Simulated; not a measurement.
# Monolayer T-CdCl2: surface electronic structure, part 2 of 3

How far below the vacuum do the levels of monolayer T-CdCl2 lie, and where along the normal do they sit?

DFT, PBEsol, plane-wave PAW, default files, scalar-relativistic (the session's first sound run).

So far, ionisation potential, upper face (eV): step 2 (relaxing the atoms) 7.95.

### Step 3. Layer-resolved bands, DOS and potential

The main run: bands along the zone's path, the projected DOS and the planar potential.

The input, input.yaml:

```yaml
crystal:
  lattice:
    - [3.8500000002, 0.0, 0.0]
    - [-1.9250000001, 3.3341978048, 0.0]
    - [0.0, 0.0, 17.91]
  atoms:
    - { symbol: Cl, position: [0.3333333333, 0.6666666667, 0.5784675729] }
    - { symbol: Cd, position: [0.6666666667, 0.3333333333, 0.5] }
    - { symbol: Cl, position: [0.0, 0.0, 0.4215324271] }
kpoints:
  mp_grid: { grid: [12, 12, 1] }
scf:
  occupations: { method: fermi_dirac, width: 0.02 }
  n_extra_bands: 8
hamiltonian:
  xc: pbesol
  pseudopotentials: { kind: paw }
output:
  forces: true
  write_potential: true
  volumetric_format: []
  efg: { contact_densities: true }
  dos:
    projected: true
    de: 0.05
    e_range: [-30, 12]
    method: { smearing: { sigma: 0.12, scheme: gaussian } }
  eigenstates:
    kpoints:
      - [0.33333333, 0.33333333, 0.0]
      - [0.31666667, 0.31666667, 0.0]
      - [0.3, 0.3, 0.0]
      - [0.28333333, 0.28333333, 0.0]
      - [0.26666667, 0.26666667, 0.0]
      - [0.25, 0.25, 0.0]
      # [... 40 more points ...]
      - [0.36666667, 0.26666667, 0.0]
      - [0.35, 0.3, 0.0]
    e_range: [-8.0, 6.0]
    unfold:
      supercell_matrix: [[1, 0, 0], [0, 1, 0], [0, 0, 1]]
      layers:
        axis: 3
        edges: [0.198194, 0.441149, 0.466499, 0.533501, 0.558851, 0.801806]
```

Launch:

```bash
dft run input.yaml --threads 4 --pin off --max-ram 10240MiB --backend cpu --events-out ev --progress --plain --runs-dir out
```

Numbers of over 12 decimals in the logs are rounded to 6 here.

The log of the run:

```text
[...]
Cd: output.efg is read without spin–orbit coupling, which moves field gradients at and beside such atoms by some per cent and up to a factor of two; PAW files take it under magnetization.noncollinear and magnetization.spin_orbit
[...]
Crystal: 3 atoms, lattice volume = 229.905 Å³
Basis set: ecut = 420 eV, 4511 PW (Γ), exchange–correlation on 54×54×240 points (8 copies of the dense FFT grid, shifted against one another)
Bands: 25, of which v1, the nominal top of the filled ones, is band 17 counted from 1 (16 counted from 0)
Symmetry: 12 space group operations
[...]
k-points: 19 of 144
[...]
SCF iter   1: F=—  HF=-10308.938671 eV  |F-HF|=—  |Δ(HF+E_count)|=         —  Δρ=2.83e-3  dr2=2.31e-2  ethr=1.77e-3  ⟨swp⟩=9.1  Hψ=2868  notcnv=0
[...]
SCF iter   7: F=-10308.930511 eV  HF=-10308.930511 eV  |F-HF|=3.04e-10  |Δ(HF+E_count)|=   1.82e-8  Δρ=8.22e-7  dr2=2.06e-9  ethr=2.94e-10  ⟨swp⟩=15.6  Hψ=3527  notcnv=0
SCF 1 converged in 7 iterations: F = -10308.930511 eV  dr2 = 2.06e-9
[...]
NSCF: frozen V_eff on 48 k-points
WARN: The output density's exchange-correlation potential varies sharply where the density is thin. Do not read a vacuum level from v_tot or v_xc, or from such a field of the output density. On a cell that repeats whose density bears no net charge and no dipole along the vacuum's axis use v_es (v_loc + v_h of the components); under efield.dipole_correction with no amplitude use v_es + v_field, which holds any externa [...]
SCF converged after 7 iterations
Free energy (F): -10308.930511 eV
[...]
Internal energy: -10308.930511 eV  (E = F + TS)
E sigma→0 (E₀):  -10308.930511 eV
Fermi energy:    -2.148050 eV
[...]
--- Forces (eV/Å), atoms counted from 1 ---
  atom   1  Cl     0.00000000    -0.00000000     0.03382199
  atom   2  Cd     0.00000000    -0.00000000     0.00000000
  atom   3  Cl     0.00000000     0.00000000    -0.03382199
  max |Σ_I F_I| component: 1.68e-29 eV/Å
--- PAW observables at the nuclei: V_zz in 10²¹ V/m², potentials from the cell's mean, atoms counted from 1 ---
  atom   1  Cl V_zz =    -3.924481   η = 0.0000   by run symmetry: allowed
            electrostatic potential = -1766.500957 V   contact ρ = 24019.145747 e/Å³
  atom   2  Cd V_zz =    +2.506480   η = 0.0000   by run symmetry: allowed
            electrostatic potential = -7693.651566 V   contact ρ = 1034340.047396 e/Å³
  atom   3  Cl V_zz =    -3.924481   η = 0.0000   by run symmetry: allowed
            electrostatic potential = -1766.500957 V   contact ρ = 24019.145747 e/Å³
--- Band table (eV; the first three rows and the last of 19) ---
  k-point 0: bands = [... 13 lower, -4.7772, -4.7772, -4.1669, -4.1669, -0.1789, 1.9273, 3.5551, 3.6282, ... 4 higher]
  k-point 1: bands = [... 13 lower, -4.8350, -4.7539, -4.3198, -4.1745, 0.0183, 2.1693, 3.5994, 3.7087, ... 4 higher]
  k-point 2: bands = [... 13 lower, -4.9963, -4.7232, -4.6252, -4.1885, 0.4610, 2.6982, 3.6494, 3.9484, ... 4 higher]
  k-point 18: bands = [... 13 lower, -6.2519, -5.9030, -4.4177, -4.4177, 1.2994, 4.4891, 4.4891, 5.4607, ... 4 higher]
```

It took 4.9 s on 4 threads of Arm Neoverse V1, shared host; peak memory 0.61 GiB; 18 s of CPU time.

Numbers from this step:

```yaml
free_energy: -10308.9305 eV
fermi_energy: -2.148 eV
zero_of_energy: valence-band maximum
share_of_occupied_states_in_no_projected_shell: 0.0072 of the occupied states in the window
```

A(k,E), total over k along the path and E. Zero: valence-band maximum.

Ten even steps from '_' (0.03 eV⁻¹) to '@' (3.60 eV⁻¹), each cell a mean:
```
..::::--------::__________________..----::::......------::..
______________..--::..________::--::......::::::::..________
__________________..----::----::____________________________
______________________......________________________________
____________________________________________________________
____________________________________________________________
____________________________________________________________
____________________________________________________________
____________________________________________________________
________________________..__________________________________
::::--------::----==++######**============++++++++==----::::
****++++****##%%@@@@@@@@@@@@@@@@%%**++++====----====++++****
......::========**%%%%**++**##%%######++----::::::::........
::--====----**##==::..______....--======++********++++==--::
@@##******++--..__________________..----::........::==++##@@
--------::........::::------::::........--==--------====----
......::::--------::..........::::--------::------::::......
------::::..__________________________....::----------------
____________________________________________________________
____________________________________________________________
____________________________________________________________
::::::....________................____....::----------::::::
```
Columns: k along the path (Å⁻¹) from 0 to 2.57; rows upwards: E (eV) from -5.68 to 5.38.

A(k,E), top over k along the path and E. Zero: valence-band maximum.

Ten even steps from '0' (0.01 eV⁻¹) to '9' (1.27 eV⁻¹), each cell a mean:
```
111222210000000001121111122211
000000012100000121001111100000
000000000122122100000000000000
000000000000100000000000000000
000000000000000000000000000000
000000000000000000000000000000
000000000000000000000000000000
000000000000000000000000000000
000000000000000000000000000000
000000000000100000000000000000
222222223457776444444555543222
555556788899999975544333345555
011234446886567877753222211110
234333564110001134345666654432
865555310000000001332111123468
223211001122222111013332233332
111122222111111122222222221111
222211000000000000001222222222
000000000000000000000000000000
000000000000000000000000000000
000000000000000000000000000000
000000000000000000000000000000
```
Columns: k along the path (Å⁻¹) from 0 to 2.57; rows upwards: E (eV) from -5.68 to 5.38.

A(k,E), middle over k along the path and E. Zero: valence-band maximum.

Values in eV⁻¹, 12 rows by 16 columns, each cell a mean:
```
0.15 0.20 0.23 0.25 0.21 0.06 0.02 0.03 0.14 0.24 0.27 0.27 0.27 0.27 0.24 0.16
0.01 0.01 0.01 0.02 0.05 0.19 0.22 0.21 0.11 0.03 0.02 0.03 0.03 0.03 0.02 0.01
0.01 0.01 0.01 0.01 0.01 0.01 0.02 0.02 0.01 0.01 0.01 0.01 0.01 0.01 0.01 0.01
0.01 0.01 0.01 0.01 0.01 0.01 0.01 0.01 0.01 0.01 0.01 0.01 0.01 0.01 0.01 0.01
0.01 0.01 0.01 0.01 0.01 0.02 0.02 0.02 0.01 0.01 0.01 0.02 0.02 0.02 0.01 0.01
0.11 0.12 0.11 0.10 0.11 0.16 0.21 0.19 0.13 0.12 0.14 0.17 0.18 0.16 0.13 0.11
0.23 0.22 0.25 0.28 0.34 0.36 0.29 0.33 0.37 0.32 0.24 0.19 0.18 0.19 0.21 0.23
0.21 0.25 0.29 0.30 0.19 0.06 0.04 0.05 0.11 0.22 0.23 0.23 0.24 0.25 0.26 0.21
0.31 0.25 0.16 0.15 0.21 0.24 0.25 0.25 0.23 0.18 0.19 0.20 0.18 0.19 0.23 0.30
0.23 0.22 0.20 0.14 0.07 0.05 0.04 0.05 0.06 0.10 0.19 0.25 0.27 0.26 0.24 0.23
0.07 0.06 0.04 0.03 0.03 0.04 0.04 0.04 0.04 0.03 0.04 0.06 0.08 0.07 0.07 0.07
0.47 0.42 0.27 0.16 0.20 0.27 0.28 0.28 0.25 0.16 0.27 0.54 0.72 0.67 0.55 0.47
```
Columns: k along the path (Å⁻¹) from 0 to 2.57; rows upwards: E (eV) from -5.68 to 5.38.

Peaks of A(k,E) at the labelled points: for each region the eleven nearest the zero at most, each over 6 % of that point's highest, and the highest may be left out; weight and spread sum the levels within three half widths or 0.3 eV, so near peaks share levels. Peaks of the spectral function, the first 40 of 43 rows:

```tsv
point	weight on	E (eV)	A (1/eV)	weight near the peak	rms spread of levels (eV)
K	total	-3.32	2.233	1	0
K	total	-2.08	4.648	3	0.165
K	total	-1.76	2.884	3	0.165
K	total	-0.24	4.286	2	0
K	total	5.46	2.124	1	0
K	top	-3.32	0.606	0.272	0
K	top	-2.08	1.39	0.97	0.171
K	top	-1.74	1.03	0.97	0.171
K	top	-0.24	1.353	0.631	0
K	top	5.46	0.521	0.245	0
K	middle	-3.32	0.503	0.221	0
K	middle	-2.08	0.968	0.483	0.099
K	middle	-0.24	0.699	0.325	0
K	middle	5.46	0.691	0.326	0
Γ	total	-2.6	2.178	1	0
Γ	total	-0.62	6.598	3	0.004
Γ	total	0	4.62	2	0
Γ	total	3.98	2.146	1	0
Γ	top	-2.6	0.554	0.253	0
Γ	top	-0.62	2.32	1.055	0.004
Γ	top	0	1.651	0.717	0
Γ	top	3.98	0.502	0.233	0
Γ	middle	-2.6	0.613	0.284	0
Γ	middle	-0.62	0.569	0.251	0.005
Γ	middle	0	0.603	0.267	0
Γ	middle	3.98	0.528	0.248	0
M	total	-3.28	2.29	1	0
M	total	-2.66	2.324	1	0
M	total	-1.48	2.754	2	0.135
M	total	-1.26	2.757	2	0.135
M	total	-0.1	3.863	2	0.052
M	total	4.86	2.139	1	0
M	top	-3.28	0.601	0.26	0
M	top	-2.66	0.74	0.323	0
M	top	-1.48	0.922	0.661	0.135
M	top	-1.26	0.892	0.661	0.135
M	top	-0.08	1.266	0.653	0.051
M	top	4.86	0.517	0.241	0
M	middle	-3.28	0.608	0.269	0
M	middle	-2.66	0.375	0.152	0
```

The DOS has structure finer than the step of the table below, so its rows give means over 1 eV, whole bins alone (the curve runs from -15.4 to 9.44 eV). Peaks (eV: height): total -13.1: 10.9, -6.0: 20.9, -1.3: 4.79, -0.2: 10.5; Cl 3p -3.3: 2.84, -1.3: 4.60, -0.2: 9.81; Cd 4d -6.0: 20.1; Cl 3s -13.1: 10.5; Cd 5s -13.4: 0.274, -3.3: 1.22, 5.0: 1.93.

* holds the states left over by the projection beside any projected weight of its own. Table of DOS by E, zero at the valence-band maximum; means over each step; values in states/eV/cell:

```tsv
E (eV)	total	Cl 3p	Cd 4d	Cl 3s	Cd 5s	Cd 5p*
-14	0.189	0.00131	2.4e-4	0.157	0.0311	2.7e-5
-13	3.81	0.0159	0.0761	3.60	0.112	9.9e-4
-12	0	0	0	0	0	0
-11	0	0	0	0	0	0
-10	0	0	0	0	0	0
-9	0	0	0	0	0	0
-8	0	0	0	0	0	0
-7	0.127	0.00987	0.117	2.5e-4	3.8e-5	2.3e-4
-6	9.87	0.416	9.36	0.0730	0.0141	0.0109
-5	0.00140	3.0e-5	0.00134	2.9e-5	0	0
-4	0.0196	0.0129	7.4e-4	1.9e-4	0.00570	1.0e-4
-3	2.23	1.55	0.0801	0.0741	0.502	0.0218
-2	2.49	2.34	0.0629	0.00798	0.00572	0.0785
-1	3.27	3.14	0.0528	0.00468	0.00330	0.0663
0	3.99	3.73	0.242	0.00144	7.2e-4	0.0164
1	0	0	0	0	0	0
2	0	0	0	0	0	0
3	0	0	0	0	0	0
4	0.148	0.0373	1.8e-4	0.0158	0.0916	0.00300
5	1.80	0.526	0.00115	0.0555	1.08	0.132
6	0.147	0.0173	2.5e-5	4.8e-4	0.0342	0.0951
7	1.13	0.0181	1.5e-4	0.00280	0.0165	1.10
8	2.20	0.0306	3.3e-4	0.00178	0.0126	2.15
```

This run's widths, added to any smearing of the DOS itself: Gaussian 0.6 eV, Lorentzian 0.2 eV plus 0.03 an eV of depth. Intensity against binding energy, zero at the valence-band maximum; values in % of the maximum within 13 eV:

```tsv
binding energy (eV)	21.2 eV	40.8 eV	900 eV	1486.7 eV	5414.7 eV
-1	3.58	0.329	0.622	0.569	0.553
0	80.3	4.74	11.2	9.93	8.86
1	68.6	2.60	8.27	7.16	6.40
2	49.7	2.30	6.46	5.70	5.48
3	32.2	2.43	5.74	5.55	8.69
4	5.48	2.09	2.53	2.51	2.94
5	6.93	9.11	9.21	9.21	9.31
6	66.0	98.4	98.4	98.4	98.4
7	9.55	13.4	13.4	13.4	13.5
8	1.69	2.18	2.26	2.28	2.42
9	0.770	0.922	1.03	1.05	1.28
10	0.458	0.532	0.706	0.752	1.14
11	0.309	0.396	0.769	0.877	1.75
12	-	0.567	2.09	2.55	6.17
13	-	2.64	13.6	16.8	42.9
14	-	0.625	3.04	3.76	9.59
15	-	0.193	0.647	0.781	1.86
```

Maxima picked by a test of local sharpness, so broad peaks and shoulders can be missing; peaks within 0.45 eV of a curve's cut are left out. Valence peaks, by row:

```tsv
photon energy (eV)	binding energy (eV)	height (% of the maximum within 13 eV)	main shell	its share (%)
21.2	6.081	67.38	Cd 4d	88.1
21.2	1.281	71.85	Cl 3p	98.91
21.2	0.2311	100	Cl 3p	97.8
40.8	6.031	100	Cd 4d	99.79
40.8	0.2311	5.645	Cd 4d	64.45
900	13.08	13.83	Cl 3s	92.85
900	6.031	100	Cd 4d	98.83
900	0.2311	13.74	Cl 3p	73.47
1487	13.08	17.16	Cl 3s	93.99
1487	6.031	100	Cd 4d	98.87
1487	3.031	5.582	Cl 3p	47.84
1487	0.2311	12.12	Cl 3p	69.82
5415	13.08	43.8	Cl 3s	96.32
5415	6.031	100	Cd 4d	98.17
5415	3.081	8.878	Cd 5s	43.53
5415	0.2311	10.79	Cl 3p	65.25
```

From the valence-band maximum. Table of planar mean, electrostatic potential by z:

```tsv
z (Å)	planar mean, electrostatic potential (eV)
0.0	7.95
0.5	7.95
1.0	7.95
1.5	7.95
2.0	7.95
2.5	7.95
3.0	7.95
3.5	7.95
4.0	7.95
4.5	7.95
5.0	7.95
5.5	7.92
6.0	7.76
6.5	6.87
7.0	2.36
7.5	-2.52
8.0	-2.04
8.5	-1.70
9.0	-2.81
9.5	-1.49
10.0	-2.33
10.5	-2.04
11.0	3.57
11.5	7.18
12.0	7.81
12.5	7.93
13.0	7.95
13.5	7.95
14.0	7.95
14.5	7.95
15.0	7.95
15.5	7.95
16.0	7.95
16.5	7.95
17.0	7.95
17.5	7.95
```

Shapes are the site's partial DOS without matrix elements, which overweights lines from ligand s bands. Table of intensity by emission energy less the core level's binding energy, zero at the valence-band maximum; read off at these points; values in % of the unpolarised maximum:

```tsv
emission energy less the core level's binding energy (eV)	Cl K-beta	Cl K-beta, E along x	Cl K-beta, E along y	Cl K-beta, E along z	Cl L2,3
-15.00	0.209	0.197	0.197	0.233	2.20
-14.50	0.243	0.218	0.218	0.291	4.13
-14.00	0.308	0.251	0.251	0.422	10.7
-13.50	0.438	0.308	0.308	0.699	43.8
-13.00	0.499	0.346	0.346	0.806	96.8
-12.50	0.405	0.334	0.334	0.547	24.2
-12.00	0.371	0.345	0.345	0.422	6.83
-11.50	0.385	0.377	0.377	0.402	3.15
-11.00	0.420	0.420	0.420	0.419	1.81
-10.50	0.470	0.476	0.476	0.456	1.18
-10.00	0.535	0.548	0.548	0.510	0.828
-9.50	0.622	0.642	0.642	0.584	0.616
-9.00	0.741	0.769	0.769	0.683	0.479
-8.50	0.911	0.954	0.954	0.824	0.387
-8.00	1.18	1.25	1.25	1.04	0.326
-7.50	1.69	1.82	1.82	1.42	0.293
-7.00	2.96	3.30	3.30	2.29	0.311
-6.50	6.74	7.65	7.65	4.92	0.748
-6.00	8.46	8.87	8.87	7.65	2.66
-5.50	5.01	5.12	5.12	4.80	0.661
-5.00	4.13	4.32	4.32	3.73	0.228
-4.50	5.24	5.61	5.61	4.50	0.172
-4.00	9.10	10.1	10.1	7.18	0.181
-3.50	22.2	25.4	25.4	15.8	0.592
-3.00	36.1	37.3	37.3	33.6	2.33
-2.50	44.5	45.3	45.3	43.0	1.12
-2.00	56.7	61.0	61.0	47.9	0.328
-1.50	73.9	78.9	78.9	63.8	0.221
-1.00	76.7	77.4	77.4	75.2	0.206
-0.50	87.9	76.8	76.8	110	0.128
-0.26	99.7	85.5	85.5	128	0.139
0.00	81.0	72.7	72.7	97.7	0.0936
0.50	25.4	23.7	23.7	28.8	0.0521
1.00	10.4	9.74	9.74	11.8	0.0462
```

Window up to 9.4 eV. Shell moments, by row:

```tsv
element	shell	occupied states an atom	centre of occupied part (eV)	rms width of occupied part (eV)	centre up to the window's top (eV)	rms width up to the window's top (eV)
Cl	3s	1.958	-12.72	1.807	-12.38	3.034
Cl	3p	5.608	-1.441	1.439	-1.051	2.142
Cd	5s	0.6755	-5.33	4.191	1.433	5.59
Cd	5p*	0.1953	-1.935	1.512	8.069	1.913
Cd	4d	9.99	-5.899	1.237	-5.896	1.251
```

Shapes are the site's partial DOS without matrix elements, which overweights lines from ligand s bands. Emission peaks, by row:

```tsv
line	energy (eV)	height (%)
Cl K-beta	-6.131	8.938
Cl K-beta	-1.231	78.78
Cl K-beta	-0.2311	100
Cl K-beta, E along x	-6.181	9.701
Cl K-beta, E along x	-1.281	81.64
Cl K-beta, E along x	-0.2311	85.96
Cl K-beta, E along y	-6.181	9.701
Cl K-beta, E along y	-1.281	81.64
Cl K-beta, E along y	-0.2311	85.96
Cl K-beta, E along z	-6.031	7.738
Cl K-beta, E along z	-0.2811	128.5
Cl L2,3	-13.03	100
```

The spectra weight each projected shell by its atomic cross section (Dirac–Hartree–Slater) and angular factor, for linear light with the analyser at 54.7° from the polarisation. Broadening, on top of any smearing of the DOS itself: a Gaussian of 0.6 eV and a Lorentzian of 0.2 eV plus 0.03 times the binding energy (full widths), Fermi edge at 300 K. Each atom is damped by exp[−depth/(λ cos θ)], θ = 0° from the normal, λ from the universal curve. Curves are cut 10 eV under the photon energy, above any shell that the free atom's threshold puts out of reach, or at the lower edge of the window: 11.2 eV at 21.2 eV, 15.4 eV at 40.8 eV, 15.4 eV at 900 eV, 15.4 eV at 1486.7 eV and 15.4 eV at 5414.7 eV. A star in tables and legends marks shells that hold the states left over by the projection (0.7 % of the filled ones), a stand-in for orbitals that the files don't project on. Dipole terms alone, which is rough above 3 keV; no background, satellites or final-state effects.

Share of each shell in the spectrum's area (%), by photon energy:

```tsv
shell	21.2 eV	40.8 eV	900 eV	1486.7 eV	5414.7 eV
Cl 3s	0.0	2.0	11.2	13.9	29.6
Cl 3p	76.3	3.7	14.7	12.2	8.3
Cd 5s	0.0	0.1	0.5	0.7	2.8
Cd 4d	23.6	94.3	73.7	73.1	59.1
```

(Part 2 of 3 ends here.)

[Logs are printed without paths, hosts, clocks, repeated set-up lines and the standing remarks that a program may print on its own settings, such as how far it seeks lower states.]

[Hosts, paths, dates, database ids (printed as entryN), source tags and the programs' standing remarks are cut or masked in the printed files.]

[Maps of the electrostatic potential energy from the program leave out the sawtooth potential of an applied field or a dipole correction, so their vacuum need not be flat; work functions include it.]
